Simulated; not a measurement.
**MgH2O2 (model structure) sheet: optical absorption**

A sheet has no bulk dielectric constant, so the results for MgH2O2 (model structure) are given per area. The structure is a model built here, which may or may not match a known phase.

Program: an electronic-structure code. Level of theory: DFT, PBE, plane-wave PAW, default files, scalar-relativistic, independent-particle optical response without local fields. Results are calculated unless marked as measured.

**1. The starting structure**

The cell holds 5 atoms: 1 Mg, 2 O and 2 H. Cell: a = 3.306 Å, b = 3.306 Å, c = 32.147 Å, α = 90.0°, β = 90.0°, γ = 60.4°. All Ni replaced by Mg in a single layer of NiH2O2. Vacuum lies along c. The height across the vacuum is the one that the program set for its solve, not the one typed.

**2. Relaxation**

Spectra hang on bond lengths, so the cell is first brought to its minimum.

This step: DFT, PBE, plane-wave PAW, default files, scalar-relativistic, relaxation.

input.yaml reads:

```yaml
crystal:
  lattice:
    - [3.30638986, 0.0, 0.0]
    - [1.63339941, 2.87475569, 0.0]
    - [0.0, 0.0, 19.98172411]
  atoms:
    - { symbol: Mg, position: [0.33172704, 0.33172704, 0.5] }
    - { symbol: O, position: [0.66345408, 0.66345408, 0.44653011] }
    - { symbol: O, position: [0.0, 0.0, 0.55346989] }
    - { symbol: H, position: [0.66348674, 0.66348674, 0.39557213] }
    - { symbol: H, position: [0.99996735, 0.99996735, 0.60442787] }
  periodic: [true, true, false]
kpoints:
  mp_grid: { grid: [9, 9, 1] }
scf:
  occupations: { method: fermi_dirac, width: 0.05 }
hamiltonian:
  xc: pbe
  pseudopotentials: { kind: paw }
output:
  forces: true
  stress: true
relax:
  f_tol: 0.02
  max_steps: 50
  cell: {}
```

Launch:

```
$ dft run input.yaml --threads 4 --pin off --max-ram 8192MiB --backend cpu --events-out ev --progress --plain --runs-dir out
```

Numbers of over 12 decimals in the logs are rounded to 6 here.

The log of the run:

```text
Warning: crystal.periodic: the lattice vector that does not repeat stood 0.000° off the slab's normal, 19.982 Å along it as the deck builds it. The run solves the slab on a vector along the normal, 32.147 Å long, with every atom where it was (on the deck's vector they left 15.81 Å outside them, and the widest stretch free of ions among them is 1.07 Å). A fractional position that the run reports is one of the run's ce [...]
crystal.periodic: the lattice vector that does not repeat stood 0.000° off the slab's normal, 19.982 Å along it as the deck builds it. The run solves the slab on a vector along the normal, 32.147 Å long, with every atom where it was (on the deck's vector they left 15.81 Å outside them, and the widest stretch free of ions among them is 1.07 Å). A fractional position that the run reports is one of the run's cell, which [...]
Engine: dft, x86_64-unknown-linux-gnu
Pseudopotentials: kind: paw
Pseudopotential: Mg, paw, valence charge 10, recommended cutoff 420 eV (normal), Mg.paw
Pseudopotential: O, paw, valence charge 6, recommended cutoff 420 eV (normal), O.paw
Pseudopotential: H, paw, valence charge 1, recommended cutoff 420 eV (normal), H.paw
Functional definition: PBE
  parameter kappa = 0.804
  parameter beta = 0.066725
  exchange = pbe_x(kappa = kappa, mu = beta*pi^2/3)
  correlation = pbe_c(beta = beta)
Crystal: 5 atoms, lattice volume = 305.555 Å³
Basis set: ecut = 420 eV, 6067 PW (Γ), exchange–correlation on 48×48×432 points (8 copies of the dense FFT grid, shifted against one another)
Bands: 17, of which v1, the nominal top of the filled ones, is band 12 counted from 1 (11 counted from 0)
Symmetry: 4 space group operations
Space group: C2/m (ITA 12), of the structure as read, at distance tolerance 6.7e-5 Å
k-points: 25 of 81
Non-local potential: Mg, projectors of the file, l = 0: 3, l = 1: 2, l = 2: 1
Non-local potential: O, projectors of the file, l = 0: 2, l = 1: 2, l = 2: 1
Non-local potential: H, projectors of the file, l = 0: 2, l = 1: 1
PAW form: soft (Blöchl's): semilocal exchange-correlation on the pseudo side does not see the compensation charge
PAW one-centre angular grid: Mg, 110 points (default); XC on 64 Gauss nodes
PAW one-centre angular grid: O, 110 points (default); XC on 64 Gauss nodes
PAW one-centre angular grid: H, 110 points (default); XC on 64 Gauss nodes
Initial density: superposition of atomic densities (neutral atoms: chi_scale 0, normalization atom), corrected by the library's trained network
Initial wavefunctions: pseudopotential atomic-orbital guess
Functional: x = pbe(κ = 0.804, μ = 0.219515), c = pbe(β = 0.066725)
SCF iter   1: F=—  HF=-3093.771039 eV  |F-HF|=—  |Δ(HF+E_count)|=         —  Δρ=1.03e-3  dr2=4.16e-3  ethr=1.77e-3  ⟨swp⟩=6.8  Hψ=2446  notcnv=0
preconditioner: auto → Resta (q_TF=auto, 1.785 Å⁻¹)  ε∞=1.4  [insulator: Δε(μ)=3.294 eV  Ē_g=12.791 eV  σ=0.050 eV  W_gap=1.00  n_scr=18 (ndim 8)  ℏωp=8.5 eV  f_vac=0.810  D(μ)=0.00/eV (n_scr^D=0)  ε∞_Penn≈1.4  vacuum switching on, ρ_ref=1.2e-2 e/Å³]
SCF iter   2: F=—  HF=-3093.771473 eV  |F-HF|=—  |Δ(HF+E_count)|=   4.34e-4  Δρ=4.48e-4  dr2=1.08e-3  ethr=1.73e-5  ⟨swp⟩=2.1  Hψ=928  notcnv=0  defer=25
SCF iter   3: F=—  HF=-3093.771532 eV  |F-HF|=—  |Δ(HF+E_count)|=   5.87e-5  Δρ=2.23e-4  dr2=1.15e-4  ethr=4.51e-6  ⟨swp⟩=2.0  Hψ=651  notcnv=0  defer=25
SCF iter   4: F=—  HF=-3093.771506 eV  |F-HF|=—  |Δ(HF+E_count)|=   2.60e-5  Δρ=5.03e-5  dr2=1.02e-5  ethr=4.77e-7  ⟨swp⟩=2.4  Hψ=707  notcnv=0  defer=25
SCF iter   5: F=—  HF=-3093.771568 eV  |F-HF|=—  |Δ(HF+E_count)|=   6.25e-5  Δρ=2.95e-5  dr2=1.42e-6  ethr=4.26e-8  ⟨swp⟩=2.2  Hψ=640  notcnv=0  defer=25
SCF iter   6: F=—  HF=-3093.771569 eV  |F-HF|=—  |Δ(HF+E_count)|=   1.22e-6  Δρ=1.31e-5  dr2=2.96e-7  ethr=5.94e-9  ⟨swp⟩=2.0  Hψ=700  notcnv=0  defer=25
SCF iter   7: F=-3093.771569 eV  HF=-3093.771569 eV  |F-HF|=7.48e-8  |Δ(HF+E_count)|=   8.60e-8  Δρ=6.73e-6  dr2=8.23e-8  ethr=4.17e-10  ⟨swp⟩=5.0  Hψ=1416  notcnv=0
SCF 1 converged in 7 iterations: F = -3093.771569 eV  dr2 = 8.23e-8
  greatest PAW one-centre occupation: 1.000 electrons in one spin orbital (limit 2), on the Mg atom at site 0 (counted from 0), in its partial waves of l = 0
relax step   1: F+E_penalty+E_count = -3093.77156914 eV  Δ(F+E_penalty+E_count) = +0.000e0 eV  max|allowed force component| = 2.255e0 eV/Å  Δτ_max = 0.0000 Å  P = -3.598 N/m  Ω = 305.555 Å³  fix = [c, alpha, beta]  reactions: c -0.000 N/m; alpha +0.000, beta +0.000 N/m/rad  (7 SCF iters, dr2 threshold 1.00e-7 eV, accepted)
Crystal: 5 atoms, lattice volume = 300.243 Å³
Basis set: ecut = 420 eV, 5979 PW (Γ), exchange–correlation on 48×48×432 points (8 copies of the dense FFT grid, shifted against one another)
Initial density: handed on by an earlier stage of this run
Initial wavefunctions: those handed on with the density
iter 1 solved again at ethr=6.30e-4 eV; its pass at ethr=3.10e-3 eV (dr2=1.51e-1 eV) is discarded
SCF iter   1: F=—  HF=-3093.995014 eV  |F-HF|=—  |Δ(HF+E_count)|=         —  Δρ=9.32e-3  dr2=1.58e-1  ethr=6.30e-4  ⟨swp⟩=1.0  Hψ=2641  notcnv=0
preconditioner: auto → Resta (q_TF=auto, 1.791 Å⁻¹)  ε∞=1.4  [insulator: Δε(μ)=3.802 eV  Ē_g=13.239 eV  σ=0.050 eV  W_gap=1.00  n_scr=18 (ndim 8)  ℏωp=8.6 eV  f_vac=0.820  D(μ)=0.00/eV (n_scr^D=0)  ε∞_Penn≈1.4  vacuum switching on, ρ_ref=1.3e-2 e/Å³]
SCF iter   2: F=—  HF=-3093.966255 eV  |F-HF|=—  |Δ(HF+E_count)|=   2.88e-2  Δρ=4.51e-3  dr2=2.31e-2  ethr=6.30e-4  ⟨swp⟩=3.1  Hψ=777  notcnv=0
SCF iter   3: F=—  HF=-3093.962943 eV  |F-HF|=—  |Δ(HF+E_count)|=   3.31e-3  Δρ=2.11e-3  dr2=3.87e-3  ethr=9.61e-5  ⟨swp⟩=2.0  Hψ=718  notcnv=0
SCF iter   4: F=—  HF=-3093.963244 eV  |F-HF|=—  |Δ(HF+E_count)|=   3.01e-4  Δρ=8.64e-4  dr2=6.51e-4  ethr=1.61e-5  ⟨swp⟩=1.9  Hψ=544  notcnv=0
SCF iter   5: F=—  HF=-3093.963304 eV  |F-HF|=—  |Δ(HF+E_count)|=   6.04e-5  Δρ=1.52e-4  dr2=2.46e-5  ethr=2.71e-6  ⟨swp⟩=2.3  Hψ=588  notcnv=0
SCF iter   6: F=—  HF=-3093.963296 eV  |F-HF|=—  |Δ(HF+E_count)|=   8.09e-6  Δρ=1.46e-5  dr2=3.08e-7  ethr=2.08e-9  ⟨swp⟩=4.8  Hψ=1934  notcnv=0
SCF iter   7: F=-3093.963296 eV  HF=-3093.963296 eV  |F-HF|=9.47e-10  |Δ(HF+E_count)|=   5.19e-8  Δρ=1.92e-6  dr2=1.03e-8  ethr=1.28e-9  ⟨swp⟩=2.0  Hψ=1504  notcnv=0
SCF 2 converged in 7 iterations: F = -3093.963296 eV  dr2 = 1.03e-8
relax step   2: F+E_penalty+E_count = -3093.96329637 eV  Δ(F+E_penalty+E_count) = -1.917e-1 eV  max|allowed force component| = 6.699e-1 eV/Å  Δτ_max = 0.0914 Å  P = -2.412 N/m  Ω = 300.243 Å³  energy of the carried Pulay correction = +3.534e-3 eV  fix = [c, alpha, beta]  reactions: c -0.000 N/m; alpha +0.000, beta +0.000 N/m/rad  (7 SCF iters, dr2 threshold 5.00e-7 eV, accepted)
Crystal: 5 atoms, lattice volume = 288.436 Å³
Basis set: ecut = 420 eV, 5735 PW (Γ), exchange–correlation on 48×48×432 points (8 copies of the dense FFT grid, shifted against one another)
iter 1 solved again at ethr=1.65e-4 eV; its pass at ethr=3.10e-3 eV (dr2=3.97e-2 eV) is discarded
SCF iter   1: F=—  HF=-3094.026702 eV  |F-HF|=—  |Δ(HF+E_count)|=         —  Δρ=3.79e-3  dr2=3.92e-2  ethr=1.65e-4  ⟨swp⟩=1.0  Hψ=2322  notcnv=0
preconditioner: auto → Resta (q_TF=auto, 1.803 Å⁻¹)  ε∞=1.4  [insulator: Δε(μ)=3.673 eV  Ē_g=13.423 eV  σ=0.050 eV  W_gap=1.00  n_scr=18 (ndim 8)  ℏωp=8.7 eV  f_vac=0.814  D(μ)=0.00/eV (n_scr^D=0)  ε∞_Penn≈1.4  vacuum switching on, ρ_ref=1.3e-2 e/Å³]
SCF iter   2: F=—  HF=-3094.017312 eV  |F-HF|=—  |Δ(HF+E_count)|=   9.39e-3  Δρ=2.04e-3  dr2=6.74e-3  ethr=1.63e-4  ⟨swp⟩=3.0  Hψ=814  notcnv=0
SCF iter   3: F=—  HF=-3094.015639 eV  |F-HF|=—  |Δ(HF+E_count)|=   1.67e-3  Δρ=5.56e-4  dr2=6.14e-4  ethr=2.81e-5  ⟨swp⟩=2.0  Hψ=609  notcnv=0
SCF iter   4: F=—  HF=-3094.015571 eV  |F-HF|=—  |Δ(HF+E_count)|=   6.71e-5  Δρ=1.15e-4  dr2=2.34e-5  ethr=2.56e-6  ⟨swp⟩=3.0  Hψ=665  notcnv=0
SCF iter   5: F=—  HF=-3094.015570 eV  |F-HF|=—  |Δ(HF+E_count)|=   1.87e-6  Δρ=2.04e-5  dr2=7.00e-7  ethr=9.74e-8  ⟨swp⟩=2.1  Hψ=569  notcnv=0
SCF iter   6: F=-3094.015570 eV  HF=-3094.015570 eV  |F-HF|=1.87e-8  |Δ(HF+E_count)|=   7.88e-7  Δρ=3.33e-6  dr2=1.81e-8  ethr=2.08e-9  ⟨swp⟩=5.0  Hψ=1455  notcnv=0
SCF 3 converged in 6 iterations: F = -3094.015570 eV  dr2 = 1.81e-8
relax step   3: F+E_penalty+E_count = -3094.01557036 eV  Δ(F+E_penalty+E_count) = -5.227e-2 eV  max|allowed force component| = 3.381e-1 eV/Å  Δτ_max = 0.0116 Å  P = -0.748 N/m  Ω = 288.436 Å³  energy of the carried Pulay correction = +1.162e-2 eV  fix = [c, alpha, beta]  reactions: c -0.000 N/m; alpha +0.000, beta +0.000 N/m/rad  (6 SCF iters, dr2 threshold 5.00e-7 eV, accepted)
[...]
relax step   4: F+E_penalty+E_count = -3094.02420705 eV  Δ(F+E_penalty+E_count) = -8.637e-3 eV  max|allowed force component| = 2.784e-2 eV/Å  Δτ_max = 0.0093 Å  P = +0.002 N/m  Ω = 284.029 Å³  energy of the carried Pulay correction = +1.472e-2 eV  fix = [c, alpha, beta]  reactions: c -0.000 N/m; alpha -0.000, beta -0.000 N/m/rad  (5 SCF iters, dr2 threshold 5.00e-7 eV, accepted)
[...]
relax step   5: F+E_penalty+E_count = -3094.02453497 eV  Δ(F+E_penalty+E_count) = -3.279e-4 eV  max|allowed force component| = 1.115e-2 eV/Å  Δτ_max = 0.0044 Å  P = -0.005 N/m  Ω = 283.733 Å³  energy of the carried Pulay correction = +1.493e-2 eV  fix = [c, alpha, beta]  reactions: c -0.000 N/m; alpha +0.000, beta +0.000 N/m/rad  (5 SCF iters, dr2 threshold 4.84e-8 eV, accepted)
[...]
relax step   6: F+E_penalty+E_count = -3094.01428007 eV  Δ(F+E_penalty+E_count) = +1.025e-2 eV  max|allowed force component| = 1.431e-2 eV/Å  Δτ_max = 0.0000 Å  P = -0.221 N/m  Ω = 283.733 Å³  fix = [c, alpha, beta]  reactions: c -0.000 N/m; alpha +0.000, beta +0.000 N/m/rad  stress off target by 2.51e-1 N/m on what of the cell is left free  SCF on the basis re-selected at this cell (its energy is not comparable with the rows above)  (7 SCF iters)
[...]
relax step   7: F+E_penalty+E_count = -3094.01538204 eV  Δ(F+E_penalty+E_count) = -1.102e-3 eV  max|allowed force component| = 5.328e-4 eV/Å  Δτ_max = 0.0012 Å  P = -0.015 N/m  Ω = 282.588 Å³  energy of the carried Pulay correction = +8.351e-4 eV  fix = [c, alpha, beta]  reactions: c -0.000 N/m; alpha +0.000, beta +0.000 N/m/rad  (5 SCF iters, dr2 threshold 7.81e-8 eV, accepted)
iter 1 solved again at ethr=1.13e-7 eV; its pass at ethr=3.10e-3 eV (dr2=2.71e-5 eV) is discarded
SCF iter   1: F=—  HF=-3094.014621 eV  |F-HF|=—  |Δ(HF+E_count)|=         —  Δρ=1.42e-5  dr2=7.86e-8  ethr=1.13e-7  ⟨swp⟩=4.7  Hψ=3808  notcnv=0
preconditioner: auto → Resta (q_TF=auto, 1.809 Å⁻¹)  ε∞=1.4  [insulator: Δε(μ)=3.364 eV  Ē_g=13.184 eV  σ=0.050 eV  W_gap=1.00  n_scr=18 (ndim 8)  ℏωp=8.8 eV  f_vac=0.816  D(μ)=0.00/eV (n_scr^D=0)  ε∞_Penn≈1.4  vacuum switching on, ρ_ref=1.3e-2 e/Å³]
SCF iter   2: F=—  HF=-3094.014629 eV  |F-HF|=—  |Δ(HF+E_count)|=   8.23e-6  Δρ=6.79e-6  dr2=2.18e-8  ethr=3.28e-10  ⟨swp⟩=3.2  Hψ=867  notcnv=0
SCF iter   3: F=—  HF=-3094.014629 eV  |F-HF|=—  |Δ(HF+E_count)|=   5.35e-8  Δρ=2.34e-6  dr2=7.71e-9  ethr=9.09e-11  ⟨swp⟩=2.0  Hψ=625  notcnv=0
SCF iter   4: F=—  HF=-3094.014629 eV  |F-HF|=—  |Δ(HF+E_count)|=  7.93e-10  Δρ=3.52e-7  dr2=1.35e-10  ethr=3.21e-11  ⟨swp⟩=2.0  Hψ=625  notcnv=0
SCF iter   5: F=-3094.014629 eV  HF=-3094.014629 eV  |F-HF|=3.64e-12  |Δ(HF+E_count)|=  3.73e-11  Δρ=1.12e-7  dr2=1.02e-11  ethr=1.00e-12  ⟨swp⟩=7.8  Hψ=2042  notcnv=0
SCF 8 converged in 5 iterations: F = -3094.014629 eV  dr2 = 1.02e-11
relax step   8: F+E_penalty+E_count = -3094.01462943 eV  Δ(F+E_penalty+E_count) = +7.526e-4 eV  max|allowed force component| = 3.536e-4 eV/Å  Δτ_max = 0.0000 Å  P = -0.026 N/m  Ω = 282.588 Å³  fix = [c, alpha, beta]  reactions: c -0.000 N/m; alpha +0.000, beta +0.000 N/m/rad  stress off target by 2.99e-2 N/m on what of the cell is left free  SCF on the basis re-selected at this cell (its energy is not comparable with the rows above)  (5 SCF iters)
basis re-selected at this cell: Δ(F+E_penalty+E_count) = +7.526e-4 eV, ΔP = -0.012 N/m vs the last step (what re-selecting the basis moved, of the pressure what is left beyond the Pulay correction that the steps carried, after the strain that the cell walked since its last selection, with what the two solves' SCF thresholds leave and, on support functions, any second-order correction that the steps lacked; it is no m [...]
SCF converged after 5 iterations
Free energy (F): -3094.014629 eV
Harris-Foulkes:  -3094.014629 eV  (|F-HF|=3.64e-12)
Internal energy: -3094.014629 eV  (E = F + TS)
E sigma→0 (E₀):  -3094.014629 eV
Fermi energy:    -2.849084 eV
--- Per-component energies (eV) ---
  E_band       = -583.648765
  E_kinetic    = 458.038889
  E_local      = -43157.769767  (includes V_loc(G=0)·N_el)
  E_nonlocal   = 194.719080
  E_hartree    = 21136.479491
  E_xc         = -195.534321
  E_vxc        = -250.108615  (∫ρ·V_xc dr)
  E_paw        = -610.474222  (= ΣΔE_a)
  E_vpaw       = -101.489881  (= ΣTr[D̂ρ^β])
  E_aug_tail   = 0.002478  (compensation charges beyond the density's cutoff)
  E_ewald      = 19080.523742
  E_smearing   = -0.000000  (= −TS)
  E_closure    = 0.000000  (closes the sum)
  Σ components = -3094.014629   (vs F -3094.014629, Δ=0.00e0)
--- Forces (eV/Å), atoms counted from 1 ---
  atom   1  Mg     0.00000000     0.00000000     0.00000000
  atom   2  O      0.00014717     0.00008565    -0.00028524
  atom   3  O     -0.00014717    -0.00008565     0.00028524
  atom   4  H     -0.00013373    -0.00007783     0.00035358
  atom   5  H      0.00013373     0.00007783    -0.00035358
  max |Σ_I F_I| component: 5.42e-20 eV/Å
--- 2D stress c σ (N/m, compression-positive) ---
       -0.024595       0.003083       0.000000
        0.003083      -0.028098       0.000000
        0.000000       0.000000      -0.000000
  P = ½ c Tr σ = -0.0263 N/m
--- Relaxed structure (6 steps of the walk, 6 accepted, 2 SCFs on fresh bases) ---
  F+E_penalty+E_count = -3094.01462943 eV   max|allowed force component| = 3.536e-4 eV/Å   (the final SCF, on the basis selected at the relaxed cell)
  cell:  # Å, volume = 282.5883 Å³
    - [3.185870, 0.010817, 0]
    - [1.583266, 2.764626, 0]
    - [0, 0, 32.146596]
  atoms:
    - { symbol: Mg, position: [0.331727, 0.331727, 0.310791] }
    - { symbol: O, position: [0.665061, 0.665061, 0.278619] }
    - { symbol: O, position: [-0.00160688, -0.00160688, 0.342963] }
    - { symbol: H, position: [0.665089, 0.665089, 0.248634] }
    - { symbol: H, position: [0.998365, 0.998365, 0.372948] }
```

Run time: 14 s. Hardware: 4 threads of Intel Xeon Platinum 8375C at 2.90GHz (Ice Lake), shared host; peak memory 0.66 GiB.

With the open boundary the program solves in a cell lengthened to 32.1 Å along the normal; volumes below are of that cell.

The steps of the relaxation:

| step | energy less that of the first step (eV) | largest force component (eV/Å) | volume (Å³) |
| --- | --- | --- | --- |
| 1 | 0.0000 | 2.2549 | 305.56 |
| 2 | -0.1917 | 0.6699 | 300.24 |
| 3 | -0.2440 | 0.3381 | 288.44 |
| 4 | -0.2526 | 0.0278 | 284.03 |
| 5 | -0.2530 | 0.0111 | 283.73 |
| 6* | -0.2427 | 0.0143 | 283.73 |
| 7 | -0.2438 | 0.0005 | 282.59 |
| 8* | -0.2431 | 0.0004 | 282.59 |

Relaxation steps marked * repeat the geometry before them on a plane-wave basis chosen anew for their cell, so energy and pressure can jump there.

Forces are held to the 4 operations that the run works with; a distortion that breaks them can't arise in this run.

| cell as run | before | after | change |
| --- | --- | --- | --- |
| a (Å) | 3.306 | 3.186 | -3.6 % |
| b (Å) | 3.306 | 3.186 | -3.6 % |
| γ (°) | 60.40 | 60.01 | -0.6 % |

The atoms that moved most (Å, along periodic axes as changes of fractional coordinates times the final cell, across vacuum about the mean position):

| atom | dx | dy | dz | length |
| --- | --- | --- | --- | --- |
| H4 | 0.008 | 0.004 | 0.089 | 0.089 |
| H5 | -0.008 | -0.004 | -0.089 | 0.089 |
| O2 | 0.008 | 0.004 | 0.034 | 0.035 |
| O3 | -0.008 | -0.004 | -0.034 | 0.035 |

The relaxed structure:

```xyz
5
Lattice="3.1859 0.0108 0.0000 1.5833 2.7646 0.0000 0.0000 0.0000 32.1466" Properties=species:S:1:pos:R:3
Mg    1.5821    0.9207    9.9909
O     3.1718    1.8458    8.9566
O    -0.0077   -0.0045   11.0251
H     3.1719    1.8459    7.9927
H     4.7613    2.7709   11.9890
```

The relaxation ends with a largest force component of 3.5e-4 eV/Å.

(Continued in part 2 of 2.)

[Logs are printed without paths, hosts, clocks, repeated set-up lines and the standing remarks that a program may print on its own settings, such as how far it seeks lower states.]

[Hosts, paths, dates, database ids (printed as entryN), source tags and the programs' standing remarks are cut or masked in the printed files.]
